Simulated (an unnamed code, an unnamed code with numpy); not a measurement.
## SiO2: Seebeck coefficient, 300 K against p-type doping, fitted and tested on a withheld row

System: SiO2, 4 Si and 8 O in the cell, space group Fddd. Cell as run: a = 8.780, b = 7.760, c = 5.298 Å, angles 82.2, 61.1, 36.7°, 12 atoms. From the study “Band extrema and thermoelectric coefficients of SiO2”.

Method: DFT PBEsol, scalar-relativistic, plane waves, PAW; PAW set soft_1 (unnamed code). Settings shared by all rows: cutoff 600 eV. At 300 K and 1e18 cm⁻³ the holes give a Lorenz number of 2.20e-8 V²/K², against 1.86e-8 for one parabolic band: non-parabolic or further bands raise it, and so does an edge that the interpolation resolves poorly, so the value is rough. Semilocal functionals usually give gaps that are too small, and light masses that are too light along with them.

Boltzmann transport in rigid bands with a constant relaxation time, without phonon drag. Mean of the diagonal.

Computed values, one withheld:

```
p-type doping (cm⁻³)  Seebeck coefficient, 300 K (μV/K)
            1.000e17                              900.0
            1.000e18                              701.7
            3.000e18                              607.2
            1.000e19                                  ?
            3.000e19                              411.3
            1.000e20                              313.6
            3.000e20                              232.8
            1.000e21                              157.9
```

**Question.** Choose a law, fit it, and give the withheld Seebeck coefficient, 300 K (p-type doping = 1.000e19 cm⁻³).

**Law.** For a non-degenerate semiconductor the Seebeck coefficient moves by (k/e) ln 10 = 198 μV/K for each decade of carriers, a straight line in log10 n. Only rows with |S| over 200 μV/K (a picked bound, near the onset of degeneracy) and past any maximum of |S| are used. In symbols, S = c0 + c1 log10 n, with Seebeck coefficient, 300 K in μV/K.

**Fit.** Least squares on 6 rows: the means are 18.9052 for log10 n and 527.767 for the value; the sums about the means are Sxx = 8.62863 and Sxy = -1665.33. So c1 = Sxy/Sxx = -193.001 and c0 = 527.767 − c1 × 18.9052 = 4176.48.

```
p-type doping (cm⁻³)  log10 n  computed     fit  computed − fit
            1.000e17       17     900.0  895.46            4.54
            1.000e18       18     701.7  702.46           -0.76
            3.000e18   18.477     607.2  610.40           -3.20
            3.000e19   19.477     411.3  417.40           -6.10
            1.000e20       20     313.6  316.46           -2.86
            3.000e20   20.477     232.8  224.40            8.40
```

The slope is -193 μV/K a decade, 97 % of the non-degenerate 198.

**Prediction.** At p-type doping = 1.000e19 cm⁻³, log10 n = 19, so the law predicts 509.46 μV/K. The computed value is 504.1 μV/K, 5.36 below the prediction (1.1 % of it). The row lies between fitted rows, so this is an interpolation. The miss is about equal to the rms residual of the fit, 4.96.

Measured cost of this study's runs, whether or not they are used above (unnamed code, PBEsol, SiO2, 12 atoms, cutoff 600 eV), all on 4 threads of Arm Neoverse V2, shared host:

| run | k-mesh | dense mesh | runs | wall time |
| --- | --- | --- | --- | --- |
| SCF | 4×4×4 | – | 1 | 3.7 s |
| cell relaxation | 6×6×6 | – | 2 | 30 to 43 s each |
| SCF, dense-mesh levels and bands, from a saved state | 6×6×6 | 8×8×8 | 1 | 24 s |
| SCF and states at listed k-points, from a saved state | 6×6×6 | – | 3 | 9.7 to 32 s each |

Each time is that of one step. Some steps read the files of earlier runs, which need not all be listed here.

[Launcher and loader lines and one remark on files are left out of these logs.]

[Logs are printed without paths, hosts, clocks, repeated set-up lines and the standing remarks that a program may print on its own settings, such as how far it seeks lower states.]

[Hosts, paths, dates, database ids (printed as entryN), source tags and the programs' standing remarks are cut or masked in the printed files.]
